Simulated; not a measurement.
# Which site? a vacancy of O in glassy Ga2O3 (130 atoms)

At which site of glassy Ga2O3 (130 atoms) does a vacancy of O cost least, and what about the site decides it?

Calculated with an electronic-structure code; Kohn-Sham DFT, PBE, PAW (set soft_1), plane waves.

## Step 1: Starting point

The cell holds 130 atoms: 52 Ga and 78 O. Cell: a = 11.515 Å, b = 11.515 Å, c = 11.515 Å, α = 90.0°, β = 90.0°, γ = 90.0°. 130 atoms (52 Fe, 78 O) placed at random at 4.52 g/cm³, melted at 4500 K for 20 ps at fixed volume with the Morse and Coulomb pair potential with partial charges (Pedone, Malavasi, Menziani, Cormack and Segre, J. Phys. Chem. B 110, 11780 (2006)). Quenched from 4500 K to 300 K at 100 K/ps and fixed volume, held 5 ps. Then Fe was replaced by Ga (the potential has no terms for the new elements, so the cell is a start for a DFT relaxation).

What the set-up can't give: The quench rate of 100 K/ps far exceeds what a furnace or splat quench reaches, so expect more defects and frozen-in strain than in a real sample. The starting topology of bonds comes from the classical model, and needn't be the one that DFT or experiment would give. Only the Γ point is sampled, in a cell whose shortest periodic width is 12 Å.

## Step 2: Single point at the start

The forces at the start show how far the geometry lies from a minimum of this functional.

File input.yaml:

```yaml
crystal:
  lattice:
    - [11.5152, 0.0, 0.0]
    - [0.0, 11.5152, 0.0]
    - [0.0, 0.0, 11.5152]
  atoms:
    - { symbol: Ga, position: [0.32122, 0.40861, 0.81878] }
    - { symbol: Ga, position: [0.61125, 0.91678, 0.72673] }
    - { symbol: Ga, position: [0.70571, 0.1804, 0.63334] }
    - { symbol: Ga, position: [0.56877, 0.63975, 0.72879] }
    - { symbol: Ga, position: [0.86613, 0.95488, 0.84385] }
    - { symbol: Ga, position: [0.51214, 0.15156, 0.44276] }
    - { symbol: Ga, position: [0.92886, 0.57808, 0.22736] }
    - { symbol: Ga, position: [0.90346, 0.32466, 0.2026] }
    - { symbol: Ga, position: [0.08671, 0.81063, 0.5597] }
    - { symbol: Ga, position: [0.40341, 0.42483, 0.32675] }
    - { symbol: Ga, position: [0.75937, 0.84487, 0.26536] }
    - { symbol: Ga, position: [0.12466, 0.87962, 0.93953] }
    - { symbol: Ga, position: [0.23108, 0.2769, 0.48014] }
    - { symbol: Ga, position: [0.73237, 0.51241, 0.00843] }
    - { symbol: Ga, position: [0.28698, 0.89895, 0.72569] }
    - { symbol: Ga, position: [0.68614, 0.01083, 0.04154] }
    - { symbol: Ga, position: [0.57169, 0.76198, 0.05851] }
    - { symbol: Ga, position: [0.30737, 0.96576, 0.42337] }
    - { symbol: Ga, position: [0.43626, 0.5129, 0.08236] }
    - { symbol: Ga, position: [0.04617, 0.06401, 0.37375] }
    - { symbol: Ga, position: [0.48693, 0.37332, 0.61844] }
    - { symbol: Ga, position: [0.02792, 0.16195, 0.66093] }
    - { symbol: Ga, position: [0.36852, 0.7184, 0.90755] }
    - { symbol: Ga, position: [0.88103, 0.76578, 0.0712] }
    - { symbol: Ga, position: [0.33064, 0.62274, 0.56794] }
    - { symbol: Ga, position: [0.04428, 0.12625, 0.08549] }
    - { symbol: Ga, position: [0.07112, 0.81296, 0.25365] }
    - { symbol: Ga, position: [0.55834, 0.25746, 0.88397] }
    - { symbol: Ga, position: [0.32117, 0.89046, 0.10922] }
    - { symbol: Ga, position: [0.36891, 0.13834, 0.67061] }
    - { symbol: Ga, position: [0.79241, 0.12178, 0.31845] }
    - { symbol: Ga, position: [0.82869, 0.93072, 0.55539] }
    [... 92 atom lines left out ...]
    - { symbol: O, position: [0.33202, 0.06778, 0.06934] }
    - { symbol: O, position: [0.31706, 0.88635, 0.91515] }
    - { symbol: O, position: [0.44266, 0.34459, 0.12299] }
    - { symbol: O, position: [0.40609, 0.15912, 0.8603] }
    - { symbol: O, position: [0.48117, 0.3395, 0.45248] }
    - { symbol: O, position: [0.43569, 0.96855, 0.70307] }
kpoints:
  mp_grid: { grid: [1, 1, 1] }
hamiltonian:
  xc: pbe
  pseudopotentials: { kind: paw, paw: { folder: soft_1 } }
scf:
  occupations: { method: gaussian, width: 0.025 }
output:
  forces: true
```

On the command line:

```bash
> dft run input.yaml --threads 4 --pin off --max-ram 15872MiB --backend cpu --events-out ev --progress --plain --runs-dir out
```

Numbers of over 12 decimals in the logs are rounded to 6 here.

Output:

```text
[...]
Pseudopotentials: kind: paw
Pseudopotential: Ga, paw, valence charge 13, recommended cutoff 420 eV (normal), soft_1/Ga.paw
Pseudopotential: O, paw, valence charge 6, recommended cutoff 420 eV (normal), soft_1/O.paw
[... 5 lines on functional and potentials left out ...]
Crystal: 130 atoms, lattice volume = 1526.914 Å³
Basis set: ecut = 420 eV, 29855 PW (Γ), exchange–correlation on 160×160×160 points (8 copies of the dense FFT grid, shifted against one another)
Bands: 702, of which v1, the nominal top of the filled ones, is band 572 counted from 1 (571 counted from 0)
Symmetry: 1 space group operations
Space group: P1 (ITA 1), of the structure as read, at distance tolerance 1.2e-4 Å
k-points: 1
[... 5 lines on functional and potentials left out ...]
Initial density: superposition of atomic densities (chi_scale 0.1, normalization cell, long waves kept (reshape's long-wave potential 0.12 eV rms))
Initial wavefunctions: pseudopotential atomic-orbital guess
[...]
SCF iter   1: F=—  HF=-241022.147661 eV  |F-HF|=—  |Δ(HF+E_count)|=         —  Δρ=1.11e-1  dr2=8.64e1  ethr=3.10e-3  ⟨swp⟩=5.0  Hψ=2082  notcnv=0  defer=64
preconditioner: auto → Resta (q_TF=auto, 2.600 Å⁻¹)  ε∞=4.3  [insulator: Δε(μ)=1.119 eV  Ē_g=17.599 eV  σ=0.025 eV  W_gap=1.00  n_scr=460 (ndim 8)  ℏωp=32.1 eV  f_vac=0.016  D(μ)=0.00/eV (n_scr^D=0)  ε∞_Penn≈4.3]
SCF iter   2: F=—  HF=-240999.778615 eV  |F-HF|=—  |Δ(HF+E_count)|=    2.24e1  Δρ=5.04e-2  dr2=1.82e1  ethr=3.10e-3  ⟨swp⟩=2.0  Hψ=1309  notcnv=0  defer=123
SCF iter   3: F=—  HF=-240993.157470 eV  |F-HF|=—  |Δ(HF+E_count)|=    6.62e0  Δρ=1.56e-2  dr2=2.96e0  ethr=1.59e-3  ⟨swp⟩=3.0  Hψ=1153  notcnv=0  defer=84
automatic band count: iteration 3 solves 663 bands in place of 702: the levels show a gap, and the empty bands left out lie too high to hold charge; the band table lists the bands solved (type scf.n_extra_bands for more)
SCF iter   4: F=—  HF=-240992.295771 eV  |F-HF|=—  |Δ(HF+E_count)|=   8.62e-1  Δρ=4.81e-3  dr2=3.18e-1  ethr=2.59e-4  ⟨swp⟩=3.0  Hψ=1133  notcnv=0  defer=84
SCF iter   5: F=—  HF=-240992.470303 eV  |F-HF|=—  |Δ(HF+E_count)|=   1.75e-1  Δρ=3.41e-3  dr2=1.39e-1  ethr=2.78e-5  ⟨swp⟩=2.0  Hψ=1342  notcnv=0  defer=84
[...]
SCF iter  13: F=—  HF=-240992.516192 eV  |F-HF|=—  |Δ(HF+E_count)|=   5.19e-7  Δρ=2.80e-6  dr2=1.35e-7  ethr=7.91e-11  ⟨swp⟩=2.0  Hψ=1126  notcnv=0  defer=84
SCF iter  14: F=-240992.516192 eV  HF=-240992.516193 eV  |F-HF|=5.24e-8  |Δ(HF+E_count)|=   1.63e-7  Δρ=2.52e-6  dr2=8.83e-8  ethr=8.74e-12  ⟨swp⟩=4.0  Hψ=1812  notcnv=0
SCF 1 converged in 14 iterations: F = -240992.516192 eV  dr2 = 8.83e-8
[...]
SCF converged after 14 iterations
Free energy (F): -240992.516192 eV
Harris-Foulkes:  -240992.516193 eV  (|F-HF|=5.24e-8)
Internal energy: -240992.516192 eV  (E = F + TS)
E sigma→0 (E₀):  -240992.516192 eV
Fermi energy:    7.418615 eV
--- Per-component energies (eV) ---
[...]
Σ components = -240992.516192   (vs F -240992.516192, Δ=0.00e0)
--- Forces (eV/Å), atoms counted from 1 ---
  atom   1  Ga    -0.67209410     0.53736726     0.83845574
  atom   2  Ga    -1.24556982     0.21143457     0.49798110
  atom   3  Ga    -0.53294112     0.34510568     0.29708716
  atom   4  Ga    -0.66269278     0.84119119    -0.04922697
[...]
atom 130  O      0.60013135     0.47301046     0.09395931
  max |Σ_I F_I| component: 6.93e-5 eV/Å
```

Elapsed: 50 s, on 4 threads of Arm Neoverse V1, shared host; peak memory 2.7 GiB.

Reading the cycles: dr2 is the Hartree energy of the density residual (eV), the measure of convergence; HF is the Harris–Foulkes estimate of the energy, which meets the free energy F at convergence.

The r.m.s. force at the start is 0.55 eV/Å.

## Step 3: Relaxation

With the cell held, the atoms are moved downhill towards a nearby minimum.

File input.yaml:

```yaml
crystal:
  lattice:
    - [11.5152, 0.0, 0.0]
    - [0.0, 11.5152, 0.0]
    - [0.0, 0.0, 11.5152]
  atoms:
    [... the 130 atom lines of step 2 ...]
kpoints:
  mp_grid: { grid: [1, 1, 1] }
hamiltonian:
  xc: pbe
  pseudopotentials: { kind: paw, paw: { folder: soft_1 } }
scf:
  occupations: { method: gaussian, width: 0.025 }
output:
  forces: true
relax:
  f_tol: 0.05
  max_steps: 120
```

Output:

```text
[...]
Crystal: 130 atoms, lattice volume = 1526.914 Å³
Basis set: ecut = 420 eV, 29855 PW (Γ), exchange–correlation on 160×160×160 points (8 copies of the dense FFT grid, shifted against one another)
Bands: 702, of which v1, the nominal top of the filled ones, is band 572 counted from 1 (571 counted from 0)
Symmetry: 1 space group operations
[...]
k-points: 1
[...]
SCF iter   1: F=—  HF=-241022.147662 eV  |F-HF|=—  |Δ(HF+E_count)|=         —  Δρ=1.11e-1  dr2=8.64e1  ethr=3.10e-3  ⟨swp⟩=5.0  Hψ=2082  notcnv=0  defer=64
[...]
SCF iter  10: F=-240992.516181 eV  HF=-240992.516168 eV  |F-HF|=1.36e-5  |Δ(HF+E_count)|=   3.33e-5  Δρ=3.38e-5  dr2=2.19e-5  ethr=5.46e-9  ⟨swp⟩=2.0  Hψ=2374  notcnv=0
SCF 1 converged in 10 iterations: F = -240992.516181 eV  dr2 = 2.19e-5
[...]
relax step   1: F+E_penalty+E_count = -240992.51618148 eV  Δ(F+E_penalty+E_count) = +0.000e0 eV  max|allowed force component| = 2.281e0 eV/Å  Δτ_max = 0.0000 Å  (10 SCF iters, dr2 threshold 6.25e-5 eV, accepted)
[...]
relax step   2: F+E_penalty+E_count = -240996.31771021 eV  Δ(F+E_penalty+E_count) = -3.802e0 eV  max|allowed force component| = 1.368e0 eV/Å  Δτ_max = 0.1923 Å  (8 SCF iters, dr2 threshold 1.00e-4 eV, accepted)
[...]
relax step   3: F+E_penalty+E_count = -240999.50648658 eV  Δ(F+E_penalty+E_count) = -3.189e0 eV  max|allowed force component| = 6.864e-1 eV/Å  Δτ_max = 0.2000 Å  (8 SCF iters, dr2 threshold 1.00e-4 eV, accepted)
relax step   4: F+E_penalty+E_count = -241001.33863195 eV  Δ(F+E_penalty+E_count) = -1.832e0 eV  max|allowed force component| = 3.527e-1 eV/Å  Δτ_max = 0.2000 Å  (8 SCF iters, dr2 threshold 1.00e-4 eV, accepted)
relax step   5: F+E_penalty+E_count = -241002.07888133 eV  Δ(F+E_penalty+E_count) = -7.402e-1 eV  max|allowed force component| = 1.938e-1 eV/Å  Δτ_max = 0.2000 Å  (8 SCF iters, dr2 threshold 3.13e-5 eV, accepted)
relax step   6: F+E_penalty+E_count = -241002.33734245 eV  Δ(F+E_penalty+E_count) = -2.585e-1 eV  max|allowed force component| = 1.113e-1 eV/Å  Δτ_max = 0.2000 Å  (8 SCF iters, dr2 threshold 9.92e-6 eV, accepted)
relax step   7: F+E_penalty+E_count = -241002.44754618 eV  Δ(F+E_penalty+E_count) = -1.102e-1 eV  max|allowed force component| = 8.800e-2 eV/Å  Δτ_max = 0.2000 Å  (9 SCF iters, dr2 threshold 3.74e-6 eV, accepted)
relax step   8: F+E_penalty+E_count = -241002.30085458 eV  Δ(F+E_penalty+E_count) = +1.467e-1 eV  max|allowed force component| = 8.892e-1 eV/Å  Δτ_max = 0.1983 Å  (9 SCF iters, dr2 threshold 2.55e-6 eV, rejected (line search))
relax step   9: F+E_penalty+E_count = -241002.50372873 eV  Δ(F+E_penalty+E_count) = -5.618e-2 eV  max|allowed force component| = 1.094e-1 eV/Å  Δτ_max = 0.0992 Å  (11 SCF iters, accepted)
relax step  10: F+E_penalty+E_count = -241002.54836720 eV  Δ(F+E_penalty+E_count) = -4.464e-2 eV  max|allowed force component| = 1.838e-1 eV/Å  Δτ_max = 0.0974 Å  (7 SCF iters, dr2 threshold 7.48e-6 eV, accepted)
relax step  11: F+E_penalty+E_count = -241002.63020744 eV  Δ(F+E_penalty+E_count) = -8.184e-2 eV  max|allowed force component| = 2.122e-1 eV/Å  Δτ_max = 0.1455 Å  (7 SCF iters, dr2 threshold 3.38e-5 eV, accepted)
relax step  12: F+E_penalty+E_count = -241002.70970209 eV  Δ(F+E_penalty+E_count) = -7.949e-2 eV  max|allowed force component| = 4.084e-1 eV/Å  Δτ_max = 0.1949 Å  (7 SCF iters, dr2 threshold 4.50e-5 eV, accepted)
relax step  13: F+E_penalty+E_count = -241002.82962999 eV  Δ(F+E_penalty+E_count) = -1.199e-1 eV  max|allowed force component| = 1.440e-1 eV/Å  Δτ_max = 0.2000 Å  (6 SCF iters, dr2 threshold 1.00e-4 eV, accepted)
relax step  14: F+E_penalty+E_count = -241002.83686458 eV  Δ(F+E_penalty+E_count) = -7.235e-3 eV  max|allowed force component| = 1.395e-1 eV/Å  Δτ_max = 0.2000 Å  (9 SCF iters, dr2 threshold 2.58e-6 eV, accepted)
relax step  15: F+E_penalty+E_count = -241002.84242890 eV  Δ(F+E_penalty+E_count) = -5.564e-3 eV  max|allowed force component| = 1.742e-1 eV/Å  Δτ_max = 0.1076 Å  (11 SCF iters, accepted)
relax step  16: F+E_penalty+E_count = -241002.86002374 eV  Δ(F+E_penalty+E_count) = -1.759e-2 eV  max|allowed force component| = 3.491e-2 eV/Å  Δτ_max = 0.0784 Å  (6 SCF iters, dr2 threshold 2.85e-5 eV, accepted)
[...]
relax step  17: F+E_penalty+E_count = -241002.86002820 eV  Δ(F+E_penalty+E_count) = -4.455e-6 eV  max|allowed force component| = 3.469e-2 eV/Å  Δτ_max = 0.0000 Å  (5 SCF iters, accepted)
SCF converged after 5 iterations
Free energy (F): -241002.860028 eV
[...]
Internal energy: -241002.860028 eV  (E = F + TS)
E sigma→0 (E₀):  -241002.860028 eV
Fermi energy:    7.469310 eV
[...]
--- Forces (eV/Å), atoms counted from 1 ---
  atom   1  Ga     0.00288501     0.00067815     0.01074576
  atom   2  Ga    -0.00380467    -0.01767791     0.00403986
  atom   3  Ga     0.00762440    -0.00014907     0.01952264
  atom   4  Ga     0.00886924     0.00632236     0.01102919
  atom   5  Ga    -0.01206014    -0.01835096    -0.00197210
  atom   6  Ga    -0.00960037     0.00367211     0.00053197
  atom   7  Ga     0.00996979    -0.00677004    -0.02033943
  atom   8  Ga     0.00997282     0.01662190    -0.01553553
  atom   9  Ga     0.00330232    -0.00559103    -0.01317381
  atom  10  Ga    -0.00276344    -0.00331284    -0.01885196
  atom  11  Ga     0.00162814     0.00885214    -0.02020531
  atom  12  Ga    -0.00102323    -0.00728016    -0.00313792
  atom  13  Ga    -0.00129149    -0.00417837    -0.01468346
  atom  14  Ga     0.00986359     0.01117055    -0.00162484
[...]
atom 129  O     -0.01518700    -0.00844851    -0.01689204
  atom 130  O     -0.01585014     0.00882212    -0.00218244
  max |Σ_I F_I| component: 2.61e-4 eV/Å
--- Relaxed structure (17 steps of the walk, 16 accepted, 0 SCFs on fresh bases) ---
  F+E_penalty+E_count = -241002.86002820 eV   max|allowed force component| = 3.469e-2 eV/Å
  atoms:
    - { symbol: Ga, position: [0.311685, 0.416527, 0.832754] }
    - { symbol: Ga, position: [0.577585, 0.930248, 0.700244] }
    - { symbol: Ga, position: [0.701225, 0.181617, 0.620893] }
    - { symbol: Ga, position: [0.584230, 0.649244, 0.727841] }
[...]
- { symbol: O, position: [0.419244, 0.971891, 0.668460] }
```

Wall time 10 min (4 threads); peak memory 2.7 GiB.

The relaxation converged after 17 steps, 10.3 eV below its start, with a largest force component of 0.035 eV/Å.

[end of part 1 of 3]

[Logs are printed without paths, hosts, clocks, repeated set-up lines and the standing remarks that a program may print on its own settings, such as how far it seeks lower states.]

[Hosts, paths, dates, database ids (printed as entryN), source tags and the programs' standing remarks are cut or masked in the printed files.]
